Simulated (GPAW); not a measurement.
# Energy-loss spectra of MgTe at finite momentum

What would EELS show for MgTe at finite q?

Calculated with GPAW 26.7.0; DFT, PBE, plane-wave PAW (GPAW data sets), scalar-relativistic, RPA, finite momentum transfer.

### 1. The starting structure

The structure is hexagonal, space group P6_3mc (No. 186). Conventional cell: a = 4.520 Å, b = 4.520 Å, c = 7.330 Å, α = 90.00°, β = 90.00°, γ = 120.00°. Te has 4 Mg at 2.74 to 2.82 Å nearest. Nearest to Mg lie 4 Te at 2.74 to 2.82 Å. Farther neighbours and most contacts between anions are not listed.

Coordinates:

```
Te Mg
1.0
     4.52000    0.00000    0.00000
    -2.26000    3.91443    0.00000
     0.00000    0.00000    7.33000
Te Mg
2 2
Direct
  0.66667 0.33333 0.88500
  0.33333 0.66667 0.38500
  0.66667 0.33333 0.50000
  0.33333 0.66667 0.00000
```

### 2. Ground state

First the ground state: is it a metal or has it a gap?

This step: DFT, PBE, plane-wave PAW (GPAW data sets), scalar-relativistic, ground state (GPAW 26.7.0).

The input, gs.py:

```python
from ase import Atoms
from ase.dft.bandgap import bandgap
from gpaw import GPAW, PW, FermiDirac

atoms = Atoms(['Te', 'Te', 'Mg', 'Mg'],
              cell=[[4.519999999997, 0.000000000000, 0.000000000000],
                    [-2.259999999998, 3.914434825103, 0.000000000000],
                    [0.000000000000, 0.000000000000, 7.330000000000]],
              scaled_positions=[[0.666666666667, 0.333333333333, 0.885000000000],
                                [0.333333333333, 0.666666666667, 0.385000000000],
                                [0.666666666667, 0.333333333333, 0.500000000000],
                                [0.333333333333, 0.666666666667, 0.000000000000]],
              pbc=[True, True, True])
atoms.calc = GPAW(mode=PW(500), xc='PBE', kpts={'size': (6, 6, 3), 'gamma': True},
                  occupations=FermiDirac(0.05), maxiter=150, txt='gs.txt')
print('energy (eV)', atoms.get_potential_energy())
print('Fermi level (eV)', atoms.calc.get_fermi_level())
print('valence electrons', atoms.calc.get_number_of_electrons())
print('gap (eV)', bandgap(atoms.calc, output=None)[0])
print('direct gap (eV)', bandgap(atoms.calc, direct=True, output=None)[0])
atoms.calc.write('gs.gpw')
```

Command:

```sh
> OMP_NUM_THREADS=1 python gs.py
```

Numbers of over 12 decimals in the logs are rounded to 6 here.

The log of the run:

```text
__  _  _
 | _ |_)|_||  |
 |__||  | ||/\| - 26.7.0

Versions:
  Python: 3.12.14
  ASE:    3.29.0
  Numpy:  2.5.5
  Scipy:  1.18.1
  Libxc:  7.0.0

Input parameters:
  mode=PW(ecut=500.0),
  kpts=MonkhorstPack(size=(6, 6, 3), gamma=True),
  maxiter=150,
  occupations=Occupations(name='fermi-dirac', width=0.05, fixmagmom=False),
  xc=XC(name='PBE')

Diagonalizing LCAO Hamiltonian
Converting LCAO to pw mode

            Te
[...]
|          8 |        -7.937 |     2.000 |
|          9 |        -7.279 |     2.000 |
[...]
|         22 |         8.683 |     0.000 |
|         23 |         9.732 |     0.000 |

Gap: 2.573 eV
Transition (v -> c):
  (s=0, k=0, n=15, [0.00, 0.00, 0.00]) -> (s=0, k=0, n=16, [0.00, 0.00, 0.00])
No difference between direct/indirect transitions

--- standard output ---
energy (eV) -13.087571
Fermi level (eV) 3.483425
valence electrons 32.0
gap (eV) 2.573084
direct gap (eV) 2.573084
[key lines of the parts left out:]
Converged in 9 steps
Free energy:     -13.087571
dipole moment: (-0.000064, -0.000111, -4.149761)  # |e|*Ang
```

Run time: 22 s. Hardware: 1 thread of Arm Neoverse V1, shared host; peak memory 0.19 GiB.

This step gave:

- energy: -13.09 eV
- Fermi energy: 3.483 eV
- gap on the k-mesh: 2.573 eV
- direct gap on the mesh: 2.573 eV
- electrons: 32

There is a gap, 2.57 eV on this mesh (points off the mesh can give less).

### 3. Bands for the response

At the fixed density, many empty bands are solved on the mesh of the response, since the spectrum sums over them.

This step: DFT, PBE, plane-wave PAW (GPAW data sets), scalar-relativistic, bands at fixed density (GPAW 26.7.0).

The input, nscf.py:

```python
from ase.dft.bandgap import bandgap
from gpaw import GPAW, FermiDirac

calc = GPAW('gs.gpw').fixed_density(kpts={'size': (8, 8, 5), 'gamma': True}, nbands=82, convergence={'bands': 76},
                                    occupations=FermiDirac(0.001), txt='nscf.txt')
print('gap (eV)', bandgap(calc, output=None)[0])
print('direct gap (eV)', bandgap(calc, direct=True, output=None)[0])
print('top band over the Fermi level (eV)', min(calc.get_eigenvalues(kpt=k)[75] for k in range(len(calc.get_ibz_k_points()))) - calc.get_fermi_level())
calc.write('full.gpw', mode='all')
```

Command:

```sh
> OMP_NUM_THREADS=1 python nscf.py
```

The log of the run:

```text
Diagonalizing LCAO Hamiltonian
Converting LCAO to pw mode
convergence criteria:
- Maximum integral of absolute [eigenst]ate change: 4e-08 eV^2 / valence electron
maximum number of iterations: 150

SCF iterations
|iter     |      energy | eigst |  dens |
|iter:   1||             | +3.82 |       |
|iter:   2||             | +2.67 |       |
|iter:   3||             | +1.83 |       |
[...]
|iter:  22||             | -6.94 |       |
|iter:  23||             | -7.28 |       |
|iter:  24||             | -7.58c|       |
SCF steps: 24
  __  _  _
 | _ |_)|_||  |
 |__||  | ||/\| - 26.7.0

Versions:
  Python: 3.12.14
  ASE:    3.29.0
  Numpy:  2.5.5
  Scipy:  1.18.1
  Libxc:  7.0.0

Input parameters:
  mode=PW(ecut=500.0),
  convergence={'bands': 76},
  gpts=array([24, 24, 40]),
  kpts=MonkhorstPack(size=(8, 8, 5), gamma=True),
  maxiter=150,
  nbands=82,
  occupations=Occupations(name='fermi-dirac', width=0.001, fixmagmom=False),
  parallel={},
  xc=XC(name='PBE')

--- standard output ---
gap (eV) 2.573084
direct gap (eV) 2.573084
top band over the Fermi level (eV) 28.624532
```

Wall time 7.2 min (1 thread); peak memory 0.38 GiB.

### 4. Loss at finite momentum

At finite momentum transfer the loss function −Im 1/ε shows plasmons and single-particle transitions.

This step: DFT, PBE, plane-wave PAW (GPAW data sets), scalar-relativistic, RPA, finite momentum transfer (GPAW 26.7.0).

The input, eels.py:

```python
import numpy as np
from gpaw.response.df import DielectricFunction

df = DielectricFunction('full.gpw', frequencies={'type': 'nonlinear', 'domega0': 0.03, 'omega2': 8},
                        ecut=60,
                        eta=0.1,
                        nbands=76,
                        txt='df.txt')
for i, q_c in enumerate([[0.1250000000, 0.0000000000, 0.0000000000], [0.2500000000, 0.0000000000, 0.0000000000], [0.5000000000, 0.0000000000, 0.0000000000]]):
    df.get_eels_spectrum(xc='RPA', q_c=np.array(q_c), filename=f'eels_{i}.csv')
```

Command:

```sh
> OMP_NUM_THREADS=1 python eels.py
```

The log of the run:

```text
Using integrator: PointIntegrator
NonLinearFrequencyDescriptor(from 0.000 to 106.549 eV, 546 points)
Nonperiodic BCs:  [False False False]
Using integrator: PointIntegrator
NonLinearFrequencyDescriptor(from 0.000 to 106.549 eV, 546 points)
Nonperiodic BCs:  [False False False]

Calculating chi0 body with:
    Ground state adapter containing:
    Number of spins: 1
    Number of kpoints: 320
    Number of irreducible kpoints: 40
    Number of completely occupied states: 16
    Number of partially occupied states: 16

    Linear response parametrization:
    q_c: [0.125, 0.0, 0.0]
    Number of frequency points: 546
    Planewave cutoff: 60.0
    Number of bands: 76
    Number of planewaves: 137
    Broadening (eta): 0.1

Integrating chi0 body.

Symmetries of q_c:
    Direct symmetries (Uq -> q): 2
    Indirect symmetries (TUq -> q): 0
In total 2 allowed symmetries.

180 groups of equivalent kpoints. 43.75% reduction.

Integral kind: spectral function
```

It took 3.7 min on 1 thread; peak memory 0.71 GiB.

This step gave:

```
centre of weight of the strongest loss peak in the window : 13.66 eV
```

The loss function −Im 1/ε(q,E) has structure finer than the step of the table below, so its rows give means over 1 eV, whole bins alone (the curve runs from 0 to 28.5 eV). Peaks (eV: height): q = 0.20 Å⁻¹ 13.6: 2.34, 15.5: 1.69; q = 0.40 Å⁻¹ 12.6: 1.70, 14.3: 1.66; q = 0.80 Å⁻¹ 11.6: 0.811, 16.9: 1.42.

The momentum lies along (0.87, 0.50, 0.00); shown as far as the bands summed reach, 29 eV. Loss function −Im 1/ε(q,E) against energy loss; means over each step:

| energy loss (eV) | q = 0.20 Å⁻¹ | q = 0.40 Å⁻¹ | q = 0.80 Å⁻¹ |
| --- | --- | --- | --- |
| 1 | 0.00118 | 0.00105 | 8.4e-4 |
| 2 | 0.00267 | 0.00235 | 0.00188 |
| 3 | 0.00953 | 0.00513 | 0.00410 |
| 4 | 0.0352 | 0.0285 | 0.0257 |
| 5 | 0.0946 | 0.0832 | 0.0671 |
| 6 | 0.165 | 0.141 | 0.106 |
| 7 | 0.207 | 0.169 | 0.171 |
| 8 | 0.239 | 0.253 | 0.236 |
| 9 | 0.383 | 0.362 | 0.290 |
| 10 | 0.507 | 0.445 | 0.414 |
| 11 | 0.830 | 0.825 | 0.636 |
| 12 | 1.61 | 1.45 | 0.725 |
| 13 | 1.98 | 1.55 | 0.755 |
| 14 | 1.91 | 1.57 | 0.900 |
| 15 | 1.54 | 1.55 | 0.985 |
| 16 | 1.41 | 1.45 | 1.32 |
| 17 | 1.08 | 1.24 | 1.35 |
| 18 | 0.969 | 1.10 | 1.25 |
| 19 | 0.739 | 0.875 | 1.27 |
| 20 | 0.670 | 0.761 | 1.09 |
| 21 | 0.616 | 0.660 | 0.809 |
| 22 | 0.521 | 0.519 | 0.623 |
| 23 | 0.441 | 0.414 | 0.478 |
| 24 | 0.350 | 0.332 | 0.364 |
| 25 | 0.237 | 0.226 | 0.249 |
| 26 | 0.148 | 0.160 | 0.218 |
| 27 | 0.146 | 0.136 | 0.174 |
| 28 | 0.143 | 0.138 | 0.147 |

### 5. What came out

```yaml
centre_of_weight_of_the_strongest_loss_peak_in_the_window: 13.7 eV
```

At q = 0.20 Å⁻¹ the loss function has distinct maxima near 13.6 eV and 15.5 eV. Heights and fine structure depend on the k-mesh and the broadening typed. Spin-orbit coupling is left out although heavy atoms are present. The window ends at 29 eV, and stronger loss can lie above it. Excitons are missing, and the PBE gap sets the onset of loss too low as a rule.

[Machine, clock and banner lines and Python warnings are left out of the logs.]

[Logs are printed without paths, hosts, clocks, repeated set-up lines and the standing remarks that a program may print on its own settings, such as how far it seeks lower states.]

[Hosts, paths, dates, database ids (printed as entryN), source tags and the programs' standing remarks are cut or masked in the printed files.]
